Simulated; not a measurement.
## Charge state −1 of V_N in AlN (F-43m)

Wanted: the geometry of V_N at charge −1 in AlN (F-43m), and the states that it brings. We take a cell of 96 host atoms with 1 N taken out.

Program: an electronic-structure code. Level of theory: plane-wave PAW DFT, r2SCAN; relaxation and single points of a defect supercell at fixed charge in a uniform background. Results are calculated unless marked as measured.

## (1) Starting point

The cell holds 95 atoms: 48 Al and 47 N. Its edges and angles: a = 9.269 Å, b = 12.359 Å, c = 12.359 Å, α = 60.0°, β = 60.0°, γ = 60.0°. It derives from AlN (space group F-43m). Nearest the centre at fractional (0.417, 0.562, 0.562): Al84 at 1.89 Å, Al54 at 1.89 Å, Al60 at 1.89 Å, Al53 at 1.89 Å, N61 at 3.09 Å, N30 at 3.09 Å, N55 at 3.09 Å, N24 at 3.09 Å. The cell carries charge −1.

The host's dielectric constants go in as inputs: 4.64 for the electrons alone, 8.51 with the ions, computed on the host (DFPT, PBEsol, on the r2SCAN cell), and a cell off the functional's own equilibrium shifts the ionic part.

The cell's shortest repeat is 9.3 Å.

## (2) Relaxing the atoms, r2SCAN

Each atom starts 0.05 Å or so off its site in a random direction: a symmetric start keeps its symmetry, and would miss off-centre moves and Jahn–Teller distortions. Forces are taken at one point at (¼, ¼, ¼). The cell holds 1 electron more than the neutral one, with a uniform background that keeps it neutral on the whole.

Contents of qm1.relax/input.yaml:

```yaml
crystal:
  lattice:
    - [0.0, 6.55418986, 6.55418986]
    - [8.73891982, 0.0, 8.73891982]
    - [8.73891982, 8.73891982, 0.0]
  atoms:
    - { symbol: Al, position: [0.0, 0.0, 0.0] }
    - { symbol: "N", position: [0.08333333, 0.0625, 0.0625] }
    - { symbol: Al, position: [0.0, 0.0, 0.25] }
    - { symbol: "N", position: [0.08333333, 0.0625, 0.3125] }
    - { symbol: Al, position: [0.0, 0.0, 0.5] }
    - { symbol: "N", position: [0.08333333, 0.0625, 0.5625] }
    - { symbol: Al, position: [0.0, 0.0, 0.75] }
    - { symbol: "N", position: [0.08333333, 0.0625, 0.8125] }
    - { symbol: Al, position: [0.0, 0.25, 0.0] }
    - { symbol: "N", position: [0.08333333, 0.3125, 0.0625] }
    - { symbol: Al, position: [0.0, 0.25, 0.25] }
    - { symbol: "N", position: [0.08333333, 0.3125, 0.3125] }
    - { symbol: Al, position: [0.0, 0.25, 0.5] }
    - { symbol: "N", position: [0.08333333, 0.3125, 0.5625] }
    - { symbol: Al, position: [0.0, 0.25, 0.75] }
    - { symbol: "N", position: [0.08333333, 0.3125, 0.8125] }
    - { symbol: Al, position: [0.0, 0.5, 0.0] }
    - { symbol: "N", position: [0.08333333, 0.5625, 0.0625] }
    - { symbol: Al, position: [0.0, 0.5, 0.25] }
    - { symbol: "N", position: [0.08333333, 0.5625, 0.3125] }
    - { symbol: Al, position: [0.0, 0.5, 0.5] }
    - { symbol: "N", position: [0.08333333, 0.5625, 0.5625] }
    - { symbol: Al, position: [0.0, 0.5, 0.75] }
    - { symbol: "N", position: [0.08333333, 0.5625, 0.8125] }
    - { symbol: Al, position: [0.0, 0.75, 0.0] }
    - { symbol: "N", position: [0.08333333, 0.8125, 0.0625] }
    - { symbol: Al, position: [0.0, 0.75, 0.25] }
    - { symbol: "N", position: [0.08333333, 0.8125, 0.3125] }
    - { symbol: Al, position: [0.0, 0.75, 0.5] }
    - { symbol: "N", position: [0.08333333, 0.8125, 0.5625] }
    - { symbol: Al, position: [0.0, 0.75, 0.75] }
    - { symbol: "N", position: [0.08333333, 0.8125, 0.8125] }
    - { symbol: Al, position: [0.33333333, 0.0, 0.0] }
    - { symbol: "N", position: [0.41666667, 0.0625, 0.0625] }
    - { symbol: Al, position: [0.33333333, 0.0, 0.25] }
    - { symbol: "N", position: [0.41666667, 0.0625, 0.3125] }
    - { symbol: Al, position: [0.33333333, 0.0, 0.5] }
    - { symbol: "N", position: [0.41666667, 0.0625, 0.5625] }
    - { symbol: Al, position: [0.33333333, 0.0, 0.75] }
    - { symbol: "N", position: [0.41666667, 0.0625, 0.8125] }
    - { symbol: Al, position: [0.33333333, 0.25, 0.0] }
    - { symbol: "N", position: [0.41666667, 0.3125, 0.0625] }
    - { symbol: Al, position: [0.33333333, 0.25, 0.25] }
    - { symbol: "N", position: [0.41666667, 0.3125, 0.3125] }
    - { symbol: Al, position: [0.33333333, 0.25, 0.5] }
    - { symbol: "N", position: [0.41666667, 0.3125, 0.5625] }
    - { symbol: Al, position: [0.33333333, 0.25, 0.75] }
    - { symbol: "N", position: [0.41666667, 0.3125, 0.8125] }
    - { symbol: Al, position: [0.33333333, 0.5, 0.0] }
    - { symbol: "N", position: [0.41666667, 0.5625, 0.0625] }
    - { symbol: Al, position: [0.33333333, 0.5, 0.25] }
    - { symbol: "N", position: [0.41666667, 0.5625, 0.3125] }
    - { symbol: Al, position: [0.33333333, 0.5, 0.5] }
    - { symbol: Al, position: [0.33333333, 0.5, 0.75] }
    - { symbol: "N", position: [0.41666667, 0.5625, 0.8125] }
    - { symbol: Al, position: [0.33333333, 0.75, 0.0] }
    - { symbol: "N", position: [0.41666667, 0.8125, 0.0625] }
    - { symbol: Al, position: [0.33333333, 0.75, 0.25] }
    - { symbol: "N", position: [0.41666667, 0.8125, 0.3125] }
    - { symbol: Al, position: [0.33333333, 0.75, 0.5] }
    - { symbol: "N", position: [0.41666667, 0.8125, 0.5625] }
    - { symbol: Al, position: [0.33333333, 0.75, 0.75] }
    - { symbol: "N", position: [0.41666667, 0.8125, 0.8125] }
    - { symbol: Al, position: [0.66666667, 0.0, 0.0] }
    - { symbol: "N", position: [0.75, 0.0625, 0.0625] }
    - { symbol: Al, position: [0.66666667, 0.0, 0.25] }
    - { symbol: "N", position: [0.75, 0.0625, 0.3125] }
    - { symbol: Al, position: [0.66666667, 0.0, 0.5] }
    - { symbol: "N", position: [0.75, 0.0625, 0.5625] }
    - { symbol: Al, position: [0.66666667, 0.0, 0.75] }
    - { symbol: "N", position: [0.75, 0.0625, 0.8125] }
    - { symbol: Al, position: [0.66666667, 0.25, 0.0] }
    - { symbol: "N", position: [0.75, 0.3125, 0.0625] }
    - { symbol: Al, position: [0.66666667, 0.25, 0.25] }
    - { symbol: "N", position: [0.75, 0.3125, 0.3125] }
    - { symbol: Al, position: [0.66666667, 0.25, 0.5] }
    - { symbol: "N", position: [0.75, 0.3125, 0.5625] }
    - { symbol: Al, position: [0.66666667, 0.25, 0.75] }
    - { symbol: "N", position: [0.75, 0.3125, 0.8125] }
    - { symbol: Al, position: [0.66666667, 0.5, 0.0] }
    - { symbol: "N", position: [0.75, 0.5625, 0.0625] }
    - { symbol: Al, position: [0.66666667, 0.5, 0.25] }
    - { symbol: "N", position: [0.75, 0.5625, 0.3125] }
    - { symbol: Al, position: [0.66666667, 0.5, 0.5] }
    - { symbol: "N", position: [0.75, 0.5625, 0.5625] }
    - { symbol: Al, position: [0.66666667, 0.5, 0.75] }
    - { symbol: "N", position: [0.75, 0.5625, 0.8125] }
    - { symbol: Al, position: [0.66666667, 0.75, 0.0] }
    - { symbol: "N", position: [0.75, 0.8125, 0.0625] }
    - { symbol: Al, position: [0.66666667, 0.75, 0.25] }
    - { symbol: "N", position: [0.75, 0.8125, 0.3125] }
    - { symbol: Al, position: [0.66666667, 0.75, 0.5] }
    - { symbol: "N", position: [0.75, 0.8125, 0.5625] }
    - { symbol: Al, position: [0.66666667, 0.75, 0.75] }
    - { symbol: "N", position: [0.75, 0.8125, 0.8125] }
  host:
    repeats: [3, 4, 4]
    atoms:
      - { symbol: Al, position: [0.0, 0.0, 0.0] }
      - { symbol: "N", position: [0.25, 0.25, 0.25] }
total_charge: -1
basis:
  ecutwfc: 500
  xc_grid: 2
hamiltonian:
  xc: r2scan
  pseudopotentials: { kind: paw, paw: { folder: soft_1 } }
kpoints:
  mp_grid: { grid: [1, 1, 1], shift: [0.25, 0.25, 0.25] }
scf:
  occupations: { method: fixed }
  max_iter: 80
output:
  forces: true
  charged_corrections:
    epsilon: 4.64
    static_epsilon: 8.51
    defect_position: [0.416667, 0.5625, 0.5625]
relax:
  f_tol: 0.02
  max_steps: 80
  random_displacement: { amplitude: 0.05, seed: 8309 }
checkpoint:
  write: "../qm1.relax.run"
  compress: false
  write_wavefunctions: true
  write_every: 100000
```

Launch:

```console
$ dft run input.yaml --threads 4 --pin off --max-ram 15073MiB --backend cpu --events-out ev --progress --plain --runs-dir out
```

Numbers of over 12 decimals in the logs are rounded to 6 here.

Output:

```text
[... repeated set-up lines and file paths are left out, and long positions are rounded to six places ...]
Engine: dft, aarch64-unknown-linux-gnu
Pseudopotentials: kind: paw
Pseudopotential: Al, paw, valence charge 3, recommended cutoff 500 eV (meta_gga), soft_1/Al.paw
Pseudopotential: N, paw, valence charge 5, recommended cutoff 500 eV (meta_gga), soft_1/N.paw
Functional definition: r2SCAN
  parameter k0 = 0.174
  parameter k1 = 0.065
  parameter a1 = 4.9479
  exchange = r2scan_x(k0 = k0, k1 = k1, a1 = a1)
  correlation = r2scan_c
Crystal: 95 atoms, lattice volume = 1001.070 Å³
Basis set: ecut = 500 eV, 25403 PW (Γ), exchange–correlation on 144×192×192 points (8 copies of the dense FFT grid, shifted against one another)
Bands: 285, of which v1, the nominal top of the filled ones, is band 190 counted from 1 (189 counted from 0)
Symmetry: 1 space group operations
k-points: 1
Non-local potential: Al, projectors of the file, l = 0: 2, l = 1: 2, l = 2: 1
Non-local potential: N, projectors of the file, l = 0: 2, l = 1: 2, l = 2: 1
PAW form: soft (Blöchl's): semilocal exchange-correlation on the pseudo side does not see the compensation charge
PAW frozen core: Al, regenerated for the run's functional (the file was generated under x = pbe(κ = 0.804, μ = 0.219515), c = pbe(β = 0.066725))
PAW frozen core: N, regenerated for the run's functional (the file was generated under x = pbe(κ = 0.804, μ = 0.219515), c = pbe(β = 0.066725))
PAW one-centre angular grid: Al, 302 points (default); XC on 160 Gauss nodes
PAW one-centre angular grid: N, 302 points (default); XC on 160 Gauss nodes
Initial density: superposition of atomic densities (chi_scale 0.1, normalization cell, long waves kept (reshape's long-wave potential 0.21 eV rms))
Initial wavefunctions: pseudopotential atomic-orbital guess
Functional: x = r2scan, c = r2scan; τ floored in thin density (d = 2e-4 eV/Å³)
SCF iter   1: F=—  HF=-44204.996880 eV  |F-HF|=—  |Δ(HF+E_count)|=         —  Δρ=1.30e-1  dr2=2.10e2  dr2_τ=2.50e1  ethr=3.10e-3  ⟨swp⟩=5.0  Hψ=892  notcnv=0  defer=91
preconditioner: auto → Resta (q_TF=auto, 2.322 Å⁻¹)  ε∞=3.3  [insulator: Δε(μ)=0.045 eV  Ē_g=15.238 eV  n_scr=206 (ndim 8)  ℏωp=22.9 eV  f_vac=0.000  ε∞_Penn≈3.3]
SCF iter   2: F=—  HF=-44155.649478 eV  |F-HF|=—  |Δ(HF+E_count)|=    4.93e1  Δρ=4.60e-2  dr2=1.39e1  dr2_τ=4.87e0  ethr=3.10e-3  ⟨swp⟩=4.0  Hψ=630  notcnv=0  defer=91
SCF iter   3: F=—  HF=-44159.796860 eV  |F-HF|=—  |Δ(HF+E_count)|=    4.15e0  Δρ=2.46e-2  dr2=5.65e0  dr2_τ=2.11e-1  ethr=3.10e-3  ⟨swp⟩=3.0  Hψ=397  notcnv=0  defer=92
SCF iter   4: F=—  HF=-44160.719782 eV  |F-HF|=—  |Δ(HF+E_count)|=   9.23e-1  Δρ=9.58e-3  dr2=3.76e0  dr2_τ=6.92e-2  ethr=1.49e-3  ⟨swp⟩=4.0  Hψ=351  notcnv=0  defer=91
SCF iter   5: F=—  HF=-44160.216018 eV  |F-HF|=—  |Δ(HF+E_count)|=   5.04e-1  Δρ=4.47e-3  dr2=6.48e-1  dr2_τ=3.72e-3  ethr=9.88e-4  ⟨swp⟩=2.0  Hψ=296  notcnv=0  defer=92
SCF iter   6: F=—  HF=-44160.141185 eV  |F-HF|=—  |Δ(HF+E_count)|=   7.48e-2  Δρ=3.00e-3  dr2=2.54e-1  dr2_τ=1.52e-3  ethr=1.71e-4  ⟨swp⟩=3.0  Hψ=201  notcnv=0  defer=93
SCF iter   7: F=—  HF=-44160.122790 eV  |F-HF|=—  |Δ(HF+E_count)|=   1.84e-2  Δρ=2.51e-3  dr2=1.65e-1  dr2_τ=1.95e-3  ethr=6.68e-5  ⟨swp⟩=3.0  Hψ=340  notcnv=0  defer=93
SCF iter   8: F=—  HF=-44160.114992 eV  |F-HF|=—  |Δ(HF+E_count)|=   7.80e-3  Δρ=5.72e-4  dr2=6.72e-3  dr2_τ=3.10e-4  ethr=4.34e-5  ⟨swp⟩=2.0  Hψ=199  notcnv=0  defer=93
SCF iter   9: F=—  HF=-44160.114506 eV  |F-HF|=—  |Δ(HF+E_count)|=   4.86e-4  Δρ=3.42e-4  dr2=3.39e-3  dr2_τ=5.13e-5  ethr=1.77e-6  ⟨swp⟩=3.0  Hψ=428  notcnv=0  defer=93
SCF iter  10: F=—  HF=-44160.114469 eV  |F-HF|=—  |Δ(HF+E_count)|=   3.70e-5  Δρ=2.19e-4  dr2=9.04e-4  dr2_τ=2.91e-5  ethr=8.92e-7  ⟨swp⟩=3.0  Hψ=342  notcnv=0  defer=93
SCF iter  11: F=—  HF=-44160.114439 eV  |F-HF|=—  |Δ(HF+E_count)|=   3.00e-5  Δρ=1.54e-4  dr2=5.43e-4  dr2_τ=8.83e-6  ethr=2.38e-7  ⟨swp⟩=2.0  Hψ=254  notcnv=0  defer=93
SCF iter  12: F=—  HF=-44160.114427 eV  |F-HF|=—  |Δ(HF+E_count)|=   1.16e-5  Δρ=1.13e-4  dr2=3.09e-4  dr2_τ=9.42e-7  ethr=1.43e-7  ⟨swp⟩=1.0  Hψ=196  notcnv=0  defer=93
SCF iter  13: F=—  HF=-44160.114426 eV  |F-HF|=—  |Δ(HF+E_count)|=   7.11e-7  Δρ=6.70e-5  dr2=1.24e-4  dr2_τ=2.15e-7  ethr=8.14e-8  ⟨swp⟩=1.0  Hψ=196  notcnv=0  defer=93
SCF iter  14: F=-44160.114422 eV  HF=-44160.114423 eV  |F-HF|=6.75e-7  |Δ(HF+E_count)|=   3.79e-6  Δρ=9.73e-6  dr2=2.24e-6  dr2_τ=1.91e-8  ethr=2.63e-9  ⟨swp⟩=2.0  Hψ=677  notcnv=0
SCF 1 converged in 14 iterations: F = -44160.114422 eV  dr2 = 2.24e-6
  greatest PAW one-centre occupation: 0.803 electrons in one spin orbital (limit 2), on the N atom at site 21 (counted from 0), in its partial waves of l = 0
relax step   1: F+E_penalty+E_count = -44160.11442195 eV  Δ(F+E_penalty+E_count) = +0.000e0 eV  max|allowed force component| = 1.747e0 eV/Å  Δτ_max = 0.0000 Å  (14 SCF iters, dr2 threshold 1.00e-5 eV, accepted)
[... the SCF cycles and remarks between the steps are left out from here to the last step ...]
relax step   2: F+E_penalty+E_count = -44161.93652304 eV  Δ(F+E_penalty+E_count) = -1.822e0 eV  max|allowed force component| = 1.123e0 eV/Å  Δτ_max = 0.0602 Å  (7 SCF iters, dr2 threshold 1.00e-4 eV, accepted)
relax step   3: F+E_penalty+E_count = -44162.65321661 eV  Δ(F+E_penalty+E_count) = -7.167e-1 eV  max|allowed force component| = 6.684e-1 eV/Å  Δτ_max = 0.1465 Å  (6 SCF iters, dr2 threshold 7.89e-5 eV, accepted)
relax step   4: F+E_penalty+E_count = -44162.90976849 eV  Δ(F+E_penalty+E_count) = -2.566e-1 eV  max|allowed force component| = 4.318e-1 eV/Å  Δτ_max = 0.0825 Å  (6 SCF iters, dr2 threshold 1.00e-4 eV, accepted)
relax step   5: F+E_penalty+E_count = -44162.99322249 eV  Δ(F+E_penalty+E_count) = -8.345e-2 eV  max|allowed force component| = 7.817e-1 eV/Å  Δτ_max = 0.2000 Å  (6 SCF iters, dr2 threshold 6.60e-5 eV, accepted)
relax step   6: F+E_penalty+E_count = -44163.16835485 eV  Δ(F+E_penalty+E_count) = -1.751e-1 eV  max|allowed force component| = 4.045e-1 eV/Å  Δτ_max = 0.1013 Å  (6 SCF iters, dr2 threshold 1.00e-4 eV, accepted)
relax step   7: F+E_penalty+E_count = -44163.23628859 eV  Δ(F+E_penalty+E_count) = -6.793e-2 eV  max|allowed force component| = 1.440e-1 eV/Å  Δτ_max = 0.0967 Å  (6 SCF iters, dr2 threshold 4.38e-5 eV, accepted)
relax step   8: F+E_penalty+E_count = -44163.24522981 eV  Δ(F+E_penalty+E_count) = -8.941e-3 eV  max|allowed force component| = 1.013e-1 eV/Å  Δτ_max = 0.0194 Å  (6 SCF iters, dr2 threshold 2.63e-6 eV, accepted)
relax step   9: F+E_penalty+E_count = -44163.25169767 eV  Δ(F+E_penalty+E_count) = -6.468e-3 eV  max|allowed force component| = 2.178e-2 eV/Å  Δτ_max = 0.0123 Å  (6 SCF iters, dr2 threshold 1.30e-6 eV, accepted)
SCF iter   1: F=—  HF=-44163.252574 eV  |F-HF|=—  |Δ(HF+E_count)|=         —  Δρ=1.58e-4  dr2=5.54e-4  dr2_τ=4.31e-4  ethr=5.27e-7  ⟨swp⟩=4.0  Hψ=543  notcnv=0  defer=93
SCF iter   2: F=—  HF=-44163.252477 eV  |F-HF|=—  |Δ(HF+E_count)|=   9.67e-5  Δρ=6.91e-5  dr2=5.10e-5  dr2_τ=2.38e-6  ethr=1.46e-7  ⟨swp⟩=2.0  Hψ=295  notcnv=0  defer=89
SCF iter   3: F=—  HF=-44163.251960 eV  |F-HF|=—  |Δ(HF+E_count)|=   5.17e-4  Δρ=3.49e-5  dr2=1.32e-5  dr2_τ=4.20e-7  ethr=1.34e-8  ⟨swp⟩=2.0  Hψ=336  notcnv=0  defer=89
SCF iter   4: F=—  HF=-44163.251959 eV  |F-HF|=—  |Δ(HF+E_count)|=   4.37e-7  Δρ=8.12e-6  dr2=5.83e-7  dr2_τ=8.93e-8  ethr=3.48e-9  ⟨swp⟩=2.0  Hψ=336  notcnv=0  defer=89
SCF iter   5: F=-44163.251959 eV  HF=-44163.251959 eV  |F-HF|=1.52e-8  |Δ(HF+E_count)|=   6.64e-8  Δρ=2.81e-6  dr2=7.42e-8  dr2_τ=1.08e-8  ethr=2.63e-11  ⟨swp⟩=4.0  Hψ=812  notcnv=0
SCF 10 converged in 5 iterations: F = -44163.251959 eV  dr2 = 7.42e-8
relax step  10: F+E_penalty+E_count = -44163.25195915 eV  Δ(F+E_penalty+E_count) = -2.615e-4 eV  max|allowed force component| = 1.281e-2 eV/Å  Δτ_max = 0.0027 Å  (5 SCF iters, accepted)
NSCF: frozen V_eff on 1 k-points
the band table was solved once a step of the walk had ended and its energy, with any forces and stress, was formed, with the checks that follow a solve (1547 applications of the Hamiltonian). They found nothing against the state; [...]
iter 1 solved again at ethr=1.95e-11 eV; its pass at ethr=3.10e-3 eV (dr2=7.40e-8 eV) is discarded
SCF iter   1: F=—  HF=-44163.251959 eV  |F-HF|=—  |Δ(HF+E_count)|=         —  Δρ=2.81e-6  dr2=7.41e-8  dr2_τ=1.08e-8  ethr=1.95e-11  ⟨swp⟩=1.0  Hψ=792  notcnv=0
SCF iter   2: F=-44163.251959 eV  HF=-44163.251959 eV  |F-HF|=8.80e-9  |Δ(HF+E_count)|=   4.61e-9  Δρ=1.25e-6  dr2=1.42e-8  dr2_τ=1.56e-9  ethr=1.95e-11  ⟨swp⟩=3.0  Hψ=667  notcnv=0
SCF 11 converged in 2 iterations: F = -44163.251959 eV  dr2 = 1.42e-8
NSCF: frozen V_eff on 1 k-points
the band table was solved once a step of the walk had ended and its energy, with any forces and stress, was formed, with the checks that follow a solve (1011 applications of the Hamiltonian). They found nothing against the state; [...]
SCF converged after 2 iterations
Free energy (F): -44163.251959 eV
Harris-Foulkes:  -44163.251959 eV  (|F-HF|=8.80e-9)
Internal energy: -44163.251959 eV  (E = F + TS)
E sigma→0 (E₀):  -44163.251959 eV
Fermi energy:    10.104295 eV
--- Per-component energies (eV) ---
  E_band       = 531.235493
  E_kinetic    = 7444.904617
  E_local      = -10100.979239  (includes V_loc(G=0)·N_el)
  E_nonlocal   = 2062.121787
  E_hartree    = 3783.580086
  E_xc         = -4566.253648
  E_vxc        = -5579.276813  (∫ρ·V_xc dr)
  E_paw        = -28909.462449  (= ΣΔE_a)
  E_vpaw       = -1159.949677  (= ΣTr[D̂ρ^β])
  E_aug_tail   = -0.000226  (compensation charges beyond the density's cutoff)
  E_vtau       = 297.254966  (kinetic-family band-sum trace: ∫τ·v_τ [+ j·A + Jᵃ·Aᵃ] dr)
  E_ewald      = -13872.888153
  E_core_change = -4.274734  (= ΣΔE_core)
  E_smearing   = -0.000000  (= −TS)
  E_closure    = -0.000000  (closes the sum)
  E_deformation_potential = -17.088456  (in the stress; not in F)
  Σ components = -44163.251959   (vs F -44163.251959, Δ=0.00e0)
--- Forces (eV/Å), atoms counted from 1 ---
  atom   1  Al     0.00306151     0.00082068     0.00044093
  atom   2  N      0.00067517     0.00039419    -0.00036208
  [... 21 atoms left out ...]
  atom  24  N      0.00253601    -0.00149733     0.01163112
  [... 5 atoms left out ...]
  atom  30  N      0.00395204     0.01322158    -0.00169285
  [... 17 atoms left out ...]
  atom  48  N      0.00324573    -0.00119089     0.00154027
  [... 4 atoms left out ...]
  atom  53  Al    -0.00228873     0.00254895     0.00294589
  atom  54  Al    -0.00855999     0.01022539    -0.01274989
  atom  55  N      0.00289085    -0.01166302     0.00003636
  [... 4 atoms left out ...]
  atom  60  Al    -0.00882131    -0.00932010     0.00913585
  atom  61  N      0.00279263     0.00111870    -0.01162791
  [... 22 atoms left out ...]
  atom  84  Al    -0.00592656    -0.00219520    -0.00326087
  atom  85  N      0.00718795     0.00296731     0.00264161
  [... 10 atoms left out ...]
  max |Σ_I F_I| component: 3.86e-2 eV/Å
--- Charged-cell corrections in eV (Makov–Payne, q = -1.000 e, ε = 8.510) ---
  F (periodic)     = -44163.251959  (uncorrected; the corrections below are reported, never added to it)
  E_corr1          = +0.240953  (monopole, q²α_M/2εL)
  F Makov-Payne    = -44163.011006  (F + E_corr1; no measured alignment; for a localised charge, not one spread in a band: unchecked)
  no potential alignment in this run, which stands beside a crystal: run the host's input off dft write-host-input, and read the two finished runs by dft place-levels (neither reads a slab, a wire or a sheet, whose cell leaves a vacuum)
--- Band table (eV) ---
  k-point 0: bands = ["-9.0441", "-8.4748", "-8.3214", "-8.2889", [... 277 left out ...] "18.2987", "18.4123", "18.5129", "18.5264"]
--- Relaxed structure (10 steps of the walk, 10 accepted, 0 SCFs on fresh bases) ---
  F+E_penalty+E_count = -44163.25195915 eV   max|allowed force component| = 1.281e-2 eV/Å
  atoms:
    - { symbol: Al, position: [0.000619, 0.000219, -0.001111] }
    - { symbol: N, position: [0.083056, 0.063159, 0.061800] }
    [... 21 atoms left out ...]
    - { symbol: N, position: [0.073778, 0.561956, 0.817551] }
    [... 5 atoms left out ...]
    - { symbol: N, position: [0.073764, 0.818915, 0.560585] }
    [... 17 atoms left out ...]
    - { symbol: N, position: [0.414704, 0.322088, 0.805636] }
    [... 4 atoms left out ...]
    - { symbol: Al, position: [0.357620, 0.494963, 0.493586] }
    - { symbol: Al, position: [0.322977, 0.519940, 0.743332] }
    - { symbol: N, position: [0.420370, 0.561981, 0.815279] }
    [... 4 atoms left out ...]
    - { symbol: Al, position: [0.322954, 0.744765, 0.518531] }
    - { symbol: N, position: [0.420352, 0.816651, 0.560632] }
    [... 22 atoms left out ...]
    - { symbol: Al, position: [0.663157, 0.493204, 0.491811] }
    - { symbol: N, position: [0.745930, 0.560824, 0.559499] }
    [... 10 atoms left out ...]
```

Wall time 3.2 min (4 threads of Arm Neoverse V2, shared host); peak memory 2.6 GiB; 13 min of CPU time.

The steps of the relaxation:

| step | energy less that of the first step (eV) | largest force component (eV/Å) |
| --- | --- | --- |
| 1 | 0.0000 | 1.7466 |
| 2 | -1.8221 | 1.1234 |
| 3 | -2.5388 | 0.6684 |
| 4 | -2.7953 | 0.4318 |
| 5 | -2.8788 | 0.7817 |
| 6 | -3.0539 | 0.4045 |
| 7 | -3.1219 | 0.1440 |
| 8 | -3.1308 | 0.1013 |
| 9 | -3.1373 | 0.0218 |
| 10 | -3.1375 | 0.0128 |

The atoms that moved most (Å, from the sites as typed, ahead of the random displacement, the mean shift of all atoms taken out):

```csv
atom,dx,dy,dz,length
Al54,0.120,-0.121,0.100,0.197
Al60,0.120,0.100,-0.120,0.197
Al53,-0.096,0.109,0.109,0.181
Al84,-0.127,-0.089,-0.089,0.179
N48,0.028,-0.067,0.065,0.097
N59,0.028,0.064,-0.067,0.097
N30,0.043,-0.074,-0.013,0.087
N24,0.044,-0.013,-0.074,0.087
```

The largest force component ends at 0.0128 eV/Å, within the tolerance of 0.02 eV/Å. The energy fell by 3.14 eV, counted from the randomly displaced start.

The atoms nearest to the centre after the run:

| atom | distance (Å) |
| --- | --- |
| Al53 | 1.832 |
| Al54 | 1.835 |
| Al60 | 1.848 |
| Al84 | 1.874 |
| N48 | 2.988 |
| N59 | 3.005 |
| N22 | 3.017 |
| N85 | 3.023 |

[end of part 1 of 2]

[Logs are printed without paths, hosts, clocks, repeated set-up lines and the standing remarks that a program may print on its own settings, such as how far it seeks lower states.]

[Hosts, paths, dates, database ids (printed as entryN), source tags and the programs' standing remarks are cut or masked in the printed files.]

[A defect's name tells the site on which it was built; relaxed atoms can leave that site.]

[For some hosts the program warned that the k-mesh of the response run may be too coarse for force constants and the static dielectric constant; such warnings are not shown here.]
